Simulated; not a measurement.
# Formation energy and levels of the vacancy V_O (site 2) in KSbO3 (R-3)

Wanted: the transition levels of a vacancy in KSbO3 (R-3), from a cell of 40 host atoms with 1 O taken out.

Main program and level: unnamed code; place-levels on LDA runs: charge-transition levels and formation energies with image-charge correction and potential alignment at the atomic sites.

### 1. Starting point

The cell holds 39 atoms: 8 K, 8 Sb and 23 O. Its edges and angles: a = 10.724 Å, b = 10.724 Å, c = 6.693 Å, α = 66.4°, β = 66.4°, γ = 60.0°. It derives from KSbO3 (space group R-3). Nearest the centre at fractional (0.221, 0.518, 0.692): Sb14 at 1.99 Å, Sb3 at 2.01 Å, O7 at 2.53 Å, K11 at 2.54 Å, K2 at 2.79 Å, O6 at 2.80 Å, O29 at 2.80 Å, O10 at 2.89 Å.

Coordinates:

```xyz
39
Lattice="-5.3618 9.2870 0.0000 -10.7237 0.0000 0.0000 -2.6809 1.5478 5.9339" Properties=species:S:1:pos:R:3 pbc="T T T"
K    -5.3618    3.0957    5.4942
K    -5.3618    3.0957    0.4396
Sb   -8.0427    4.6435    2.9096
Sb   -2.6809    1.5478    3.0243
O    -4.2738    1.2663    1.8278
O    -6.4498    4.9250    4.1061
O    -7.4901    3.0681    1.8278
O    -3.2336    3.1232    4.1061
O    -4.3216    4.9526    1.8278
O    -6.4021    1.2388    4.1061
K   -10.7237    3.0957    5.4942
K   -10.7237    3.0957    0.4396
Sb  -13.4046    4.6435    2.9096
Sb   -8.0427    1.5478    3.0243
O    -9.6357    1.2663    1.8278
O   -11.8116    4.9250    4.1061
O   -12.8519    3.0681    1.8278
O    -9.6834    4.9526    1.8278
O   -11.7639    1.2388    4.1061
K    -8.0427    7.7391    5.4942
K    -8.0427    7.7391    0.4396
Sb  -10.7237    9.2870    2.9096
Sb   -5.3618    6.1913    3.0243
O    -6.9548    5.9098    1.8278
O    -9.1307    9.5685    4.1061
O   -10.1710    7.7116    1.8278
O    -5.9145    7.7667    4.1061
O    -7.0025    9.5960    1.8278
O    -9.0830    5.8822    4.1061
K   -13.4046    7.7391    5.4942
K   -13.4046    7.7391    0.4396
Sb  -16.0855    9.2870    2.9096
Sb  -10.7237    6.1913    3.0243
O   -12.3166    5.9098    1.8278
O   -14.4926    9.5685    4.1061
O   -15.5328    7.7116    1.8278
O   -11.2763    7.7667    4.1061
O   -12.3643    9.5960    1.8278
O   -14.4448    5.8822    4.1061
```

The host's dielectric constants go in as inputs: (3.51, 3.51, 2.86) for the electrons alone, (8.27, 8.27, 5.66) with the ions, computed on the host (DFPT, LDA).

The cell's shortest repeat is 6.7 Å.

### 2. What was run first

Levels follow from differences of total energies between charge states, each relaxed by itself.

Each atom starts 0.05 Å or so off its site in a random direction. Forces are taken at one point at (¼, ¼, ¼). The cell holds 1 electron more than the neutral one, with a uniform background that keeps it neutral on the whole. The electron count is odd, so at least one spin is unpaired; this run locks the moment at 1 μB.

One state's input; the others differ in charge, spin, start and seed, and in occupations where the table says so.

qm1_M1.relax/input.yaml reads:

```yaml
crystal:
  lattice:
    - [-2.68091384, 4.64347898, -1.0e-08]
    - [-5.36182767, 0.0, 0.0]
    - [-2.68091384, 1.54782634, 5.93385521]
  atoms:
    - { symbol: K, position: [0.35802836, 0.35802836, 0.92591492] }
    - { symbol: K, position: [0.64197164, 0.64197164, 0.07408508] }
    - { symbol: Sb, position: [0.83655347, 0.83655347, 0.49033959] }
    - { symbol: Sb, position: [0.16344653, 0.16344653, 0.50966041] }
    - { symbol: O, position: [0.170029, 0.55805976, 0.30802558] }
    - { symbol: O, position: [0.829971, 0.44194024, 0.69197442] }
    - { symbol: O, position: [0.55805976, 0.96388566, 0.30802558] }
    - { symbol: O, position: [0.44194024, 0.03611434, 0.69197442] }
    - { symbol: O, position: [0.96388566, 0.170029, 0.30802558] }
    - { symbol: O, position: [0.03611434, 0.829971, 0.69197442] }
  supercell: [2, 2, 1]
  defects: [{ vacancy: 17 }]
total_charge: -1
basis:
  ecutwfc: 420
  xc_grid: 2
hamiltonian:
  xc: lda
kpoints:
  mp_grid: { grid: [1, 1, 1], shift: [0.25, 0.25, 0.25] }
magnetization:
  spin_polarized: true
  initial_magnetization: 1
  spin_locking: { lock_magnetization: hard }
scf:
  occupations: { method: fixed }
  max_iter: 100
output:
  forces: true
  charged_corrections: { epsilon: [3.51, 3.51, 2.86], static_epsilon: [8.27, 8.27, 5.66] }
relax:
  f_tol: 0.02
  max_steps: 80
  random_displacement: { amplitude: 0.05, seed: 63 }
checkpoint:
  write: "../qm1_M1.relax.run"
  compress: false
  write_wavefunctions: true
  write_every: 100000
```

Run with:

```sh
$ dft run input.yaml --threads 2 --pin off --max-ram 3768MiB --backend cpu --events-out ev --progress --plain --runs-dir out
```

The relaxed structure is kept and the sampling changed to a 2×2×2 shifted mesh.

The run of this state that the levels use, under LDA:

qm1_M1.point/input.yaml reads:

```yaml
crystal:
  checkpoint: "../qm1_M1.relax.run"
  host: checkpoint
total_charge: -1
basis:
  ecutwfc: 420
  xc_grid: 2
hamiltonian:
  xc: lda
kpoints:
  mp_grid: { grid: [2, 2, 2], shift: [0.5, 0.5, 0.5] }
magnetization:
  spin_polarized: true
  initial_magnetization: 1
  spin_locking: { lock_magnetization: hard }
scf:
  occupations: { method: fermi_dirac, width: 0.01 }
  max_iter: 100
output:
  forces: true
  eigenvalues: true
  charged_corrections:
    epsilon: [3.51, 3.51, 2.86]
    static_epsilon: [8.27, 8.27, 5.66]
    defect_position: [0.221382, 0.518517, 0.68707]
  eigenstates: { localisation: true }
  populations: true
  efg: {}
  band_densities: [{ bands: [v1, v1] }, { bands: [c1, c1] }]
  write_density: true
  write_potential: true
  volumetric_format: npy
checkpoint:
  write: "../qm1_M1.point.run"
  compress: false
  write_wavefunctions: false
  write_every: 100000
```

Relaxations under LDA at one point at (¼, ¼, ¼); times on 2 threads of Arm Neoverse V2, shared host:

```tsv
charge	moment (μB)	occupations	outcome	steps	largest displacement against the far atoms (Å)	time
−1	1	fixed	converged	8	0.28	2.5 min
0	0	fixed	converged	11	0.25	95 s
+1	1	fixed	converged	8	0.24	2.4 min
+2	0	fixed	converged	7	0.61	70 s
```

Single points under LDA at a 2×2×2 shifted mesh; times on 2 threads of Arm Neoverse V2, shared host:

```tsv
charge	moment (μB)	occupations	outcome	time
−1	1	fermi-dirac	converged	2.9 min
0	0	fermi-dirac	converged	63 s
+1	1	fermi-dirac	converged	2.5 min
+2	0	fermi-dirac	converged	63 s
```

Distances (Å) from the ideal centre to the nearest atoms after relaxation with LDA:

```tsv
charge	moment (μB)	1.	2.	3.	4.	5.	6.
−1	1	Sb 1.93	Sb 2.00	K 2.41	O 2.72	O 2.81	K 2.82
0	0	Sb 1.82	Sb 2.21	K 2.52	O 2.62	O 2.68	O 2.73
+1	1	Sb 2.07	Sb 2.24	O 2.42	K 2.51	O 2.62	O 2.75
+2	0	O 1.94	Sb 2.24	Sb 2.33	K 2.46	O 2.62	O 2.79
```

### 3. Placing the levels, LDA

A charged cell interacts with its images and the background, and its potential has another zero than the host's. place-levels removes the first by a point-charge model, screened by the static dielectric constant since the ions have relaxed around the charge, and the second by comparing potentials at atoms far from the defect.

The host is a run of the defect-free crystal in the same cutoffs, grids and k-points, so that basis and sampling errors cancel in part in the differences. The host is run in a cell of 10 atoms on a matching mesh. Its band edges are searched through the zone by a band path, so the gap is smaller than, or equal to, that on the mesh. Chemical potentials are energies per atom of O (O2 molecule), run with the same functional and cutoff.

levels.point.yaml reads:

```yaml
host:
  run: host.point.run
states: [qm1_M1.point.run, q0.point.run, qp1_M1.point.run, qp2.point.run]
geometry_from:
  qm1_M1.point.run: qm1_M1.relax.run
  q0.point.run: q0.relax.run
  qp1_M1.point.run: qp1_M1.relax.run
  qp2.point.run: qp2.relax.run
  host.point.run: host.relax.run
chemical_potentials:
  O:
    energy: -552.351713
    dataset: "<sha256 of the dataset>"
```

Run with:

```sh
$ dft place-levels levels.point.yaml -- --threads 2 --pin off --max-ram 3768MiB
```

Numbers of over 12 decimals in the logs are rounded to 6 here.

What it wrote:

```text
[... repeated set-up lines and file paths are left out, and long positions are rounded to six places ...]
(+2/+1) 1.832 eV above the valence edge, 1.180 eV under the conduction edge; not on the lower envelope
(+1/0) 1.607 eV above the valence edge, 1.406 eV under the conduction edge; not on the lower envelope
(0/-1) 3.265 eV above the valence edge (+3.342 eV without the band-filling correction), in the conduction band
(+2/0) 1.719 eV above the valence edge, 1.293 eV under the conduction edge: charges between them are lowest nowhere
formation energy of charge +2: +0.523 eV with the Fermi level at the valence edge
formation energy of charge +1: +2.355 eV with the Fermi level at the valence edge
formation energy of charge 0: +3.962 eV with the Fermi level at the valence edge
formation energy of charge -1: +7.226 eV with the Fermi level at the valence edge
  edges by lda, gap 3.013 eV; the host is sampled to repeats of 20.23 Å
  the defect's cells are sampled to repeats of 20.23 Å, like sampling
  charge +2: -75447.0215 eV with its correction of +0.808 eV, at epsilon [8.27, 8.27, 5.66], aligned at sites: -0.2614 eV, mean over 28 atomic sites at or beyond 3.35 Å from the host's site at [0.2210, 0.5181, 0.6920] by the defect at [0.2214, 0.5185, [...]
  charge +1: -75439.6914 eV with its correction of +0.174 eV, at epsilon [8.27, 8.27, 5.66], aligned at sites: -0.1588 eV, mean over 28 atomic sites at or beyond 3.35 Å from the host's site at [0.2210, 0.5181, 0.6920] by the defect at [0.2214, 0.5185, [...]
  charge 0: +0.000 eV for its dipole among its images, +0.025 omitted
  charge -1: -75423.7474 eV with its correction of +0.358 eV, at epsilon [8.27, 8.27, 5.66], aligned at sites: -0.0252 eV, mean over 28 atomic sites at or beyond 3.35 Å from the host's site at [0.2210, 0.5181, 0.6920] by the defect at [0.2214, 0.5185, [...]
  of states[3] (qp2.point.run): how wide its charge is, is not read beside other atoms or cores, and a band state would take no correction. [...]
  of states[2] (qp1_M1.point.run): how wide its charge is, is not read beside other atoms or cores, and a band state would take no correction. [...]
  of states[1] (q0.point.run): its displacements don't fall off away from the defect: farther atoms stand 0.066 Å off the host's places. [...]
  of states[0] (qm1_M1.point.run): how wide its charge is, is not read beside other atoms or cores, and a band state would take no correction. [...]
```

Elapsed: 0.19 s, on 2 threads of Arm Neoverse V2, shared host.

Levels between the charges placed, in eV above the valence top:

```tsv
	gap (eV)	(+2/+1)	(+1/0)	(0/−1)
LDA	3.01	1.83	1.61	3.26
```

Corrections by state:

```tsv
charge	moment (μB)	image terms and alignment (eV)	band filling (eV)	ε used	over the lowest of its charge, as the program ranks them, band filling apart (eV)
+2	0.0	0.808	-	principal values (5.66, 8.27, 8.27)	0.000
+1	1.0	0.174	-	principal values (5.66, 8.27, 8.27)	0.000
0	0.0	0.000	-	-	0.000
−1	1.0	0.358	-0.077	principal values (5.66, 8.27, 8.27)	0.000
```

From the program's caveats on the states, each cut to its opening words:

- charge +2, +1 (1 μB), −1 (1 μB): how wide its charge is, is not read beside other atoms or cores, and a band state would take no correction
- charge +2: the far atoms show a dipole or second moment of the defect's charge, for which the correction takes or leaves out 0.232 eV: further moments aren't read, and [...]
- charge +2: its displacements don't fall off away from the defect: farther atoms stand 0.081 Å off the host's places
- charge +1 (1 μB): the far atoms show a dipole or second moment of the defect's charge, for which the correction takes or leaves out 0.097 eV: further moments aren't read, and [...]
- charge +1 (1 μB): its displacements don't fall off away from the defect: farther atoms stand 0.055 Å off the host's places
- charge +1 (1 μB): it set out from the moments of a save, which an earlier run chose
- charge 0: its displacements don't fall off away from the defect: farther atoms stand 0.066 Å off the host's places
- charge −1 (1 μB): a band-filling correction moves a carrier to the host's band edge, which changes its energy by -0.077 eV
- charge −1 (1 μB): its displacements don't fall off away from the defect: farther atoms stand 0.061 Å off the host's places

Chemical potentials of the elements' reference phases, run alike. Formation energies (elemental references), with the Fermi level at the valence top and at the conduction bottom (gap 3.01 eV):

```tsv
charge	at valence top (eV)	at conduction bottom (eV)	correction included (eV)
+2	0.52	6.55	0.81
+1	2.36	5.37	0.17
0	3.96	3.96	0.00
−1	7.23	4.21	0.28
```

```json
{"Fermi level (eV)": "0.00", "lowest formation energy (eV)": "0.52"}
{"Fermi level (eV)": "0.27", "lowest formation energy (eV)": "1.07"}
{"Fermi level (eV)": "0.55", "lowest formation energy (eV)": "1.62"}
{"Fermi level (eV)": "0.82", "lowest formation energy (eV)": "2.16"}
{"Fermi level (eV)": "1.09", "lowest formation energy (eV)": "2.71"}
{"Fermi level (eV)": "1.37", "lowest formation energy (eV)": "3.26"}
{"Fermi level (eV)": "1.64", "lowest formation energy (eV)": "3.81"}
{"Fermi level (eV)": "1.92", "lowest formation energy (eV)": "3.96"}
{"Fermi level (eV)": "2.19", "lowest formation energy (eV)": "3.96"}
{"Fermi level (eV)": "2.47", "lowest formation energy (eV)": "3.96"}
{"Fermi level (eV)": "2.74", "lowest formation energy (eV)": "3.96"}
{"Fermi level (eV)": "3.01", "lowest formation energy (eV)": "3.96"}
```

The lowest state changes at 1.72 eV (+2/0) above the valence top. The step +2/0 skips a computed charge state: negative-U behaviour.

### 4. The same at the relaxations' own k-points

The relaxations' own energies give the levels at their sampling, for comparison.

levels.relax_mesh.yaml reads:

```yaml
host:
  run: host.relax.run
states: [qm1_M1.relax.run, q0.relax.run, qp1_M1.relax.run, qp2.relax.run]
chemical_potentials:
  O:
    energy: -552.351713
    dataset: "<sha256 of the dataset>"
```

Run with:

```sh
$ dft place-levels levels.relax_mesh.yaml -- --threads 2 --pin off --max-ram 3768MiB
```

What it wrote:

```text
[...]
formation energy of charge +2: +0.521 eV with the Fermi level at the valence edge
formation energy of charge +1: +2.290 eV with the Fermi level at the valence edge
formation energy of charge 0: +3.857 eV with the Fermi level at the valence edge
formation energy of charge -1: +7.141 eV with the Fermi level at the valence edge
  edges by lda, gap 3.010 eV; the host is sampled to repeats of 10.11 Å
[... the lines on each state left out ...]
```

Wall time 0.11 s (2 threads).

Levels between neighbouring charges, in eV above the valence top:

```tsv
	gap (eV)	(+2/+1)	(+1/0)	(0/−1)
one point at (¼, ¼, ¼)	3.01	1.77	1.57	3.28
a 2×2×2 shifted mesh	3.01	1.83	1.61	3.26
```

Going from one point at (¼, ¼, ¼) to a 2×2×2 shifted mesh moves the levels that carry no band-filling term by up to 0.06 eV and formation energies against the elements by up to 0.10 eV; band-filling terms, which differ between samplings, are in these energies.

### 5. Results

* gap of the host: 3.01 eV (LDA)
* level (plus 2/plus 1): 1.83 eV above the valence top, not a change between lowest states
* level (plus 1/0): 1.61 eV above the valence top, not a change between lowest states
* level (0/minus 1): 3.26 eV above the valence top, past the conduction bottom (3.34 eV above the valence top without the band-filling term)
* level (plus 2/0): 1.72 eV above the valence top
* lowest of the charges placed, just above the valence top (0.02 eV): +2
* lowest of the charges placed, just below the conduction bottom (0.02 eV): 0
* lowest formation energy at mid-gap of the charges run, elemental references: 3.54 eV

Of the charges placed (−1, 0, +1 and +2), the lowest changes at 1.72 eV (+2/0) above the valence top, in a gap of 3.01 eV. (+2/0) passes over charge +1, which lies 0.11 eV above the two there; a lower structure or spin state of it, if missed, would change that. Charges above +2 were not placed, so these runs say nothing of levels that involve them. States placed: +2 at 0 μB; +1 at 1 μB; 0 at 0 μB; −1 at 1 μB. Other spin states or structures, where not listed, weren't placed. The program finds carriers beyond a band edge of the host and adds a band-filling term at charge −1 (-0.08 eV); steps to such a charge show no bound level, and a defect level inside a band would be read the same way. Going from one point at (¼, ¼, ¼) to a 2×2×2 shifted mesh moves the levels that carry no band-filling term by up to 0.06 eV and formation energies against the elements by up to 0.10 eV; band-filling terms, which differ between samplings, are in these energies. Keep in mind: the images are only 6.7 Å apart; LDA makes the gap too small and tends to spread out bound carriers; where a gas molecule sets a chemical potential or the host's formation energy, its binding is uncorrected; spin–orbit coupling, which can matter with heavy atoms, is left out; force components of up to 0.13 eV/Å remain in a run at the final settings.

[Logs are printed without paths, hosts, clocks, repeated set-up lines and the standing remarks that a program may print on its own settings, such as how far it seeks lower states.]

[Hosts, paths, dates, database ids (printed as entryN), source tags and the programs' standing remarks are cut or masked in the printed files.]

[Where a table of states has a column of steps, it counts the stored structures, which are thinned; the runs took as many ionic steps or more.]

[A defect's name tells the site on which it was built; relaxed atoms can leave that site.]

[For some hosts the program warned that the k-mesh of the response run may be too coarse for force constants and the static dielectric constant; such warnings are not shown here.]
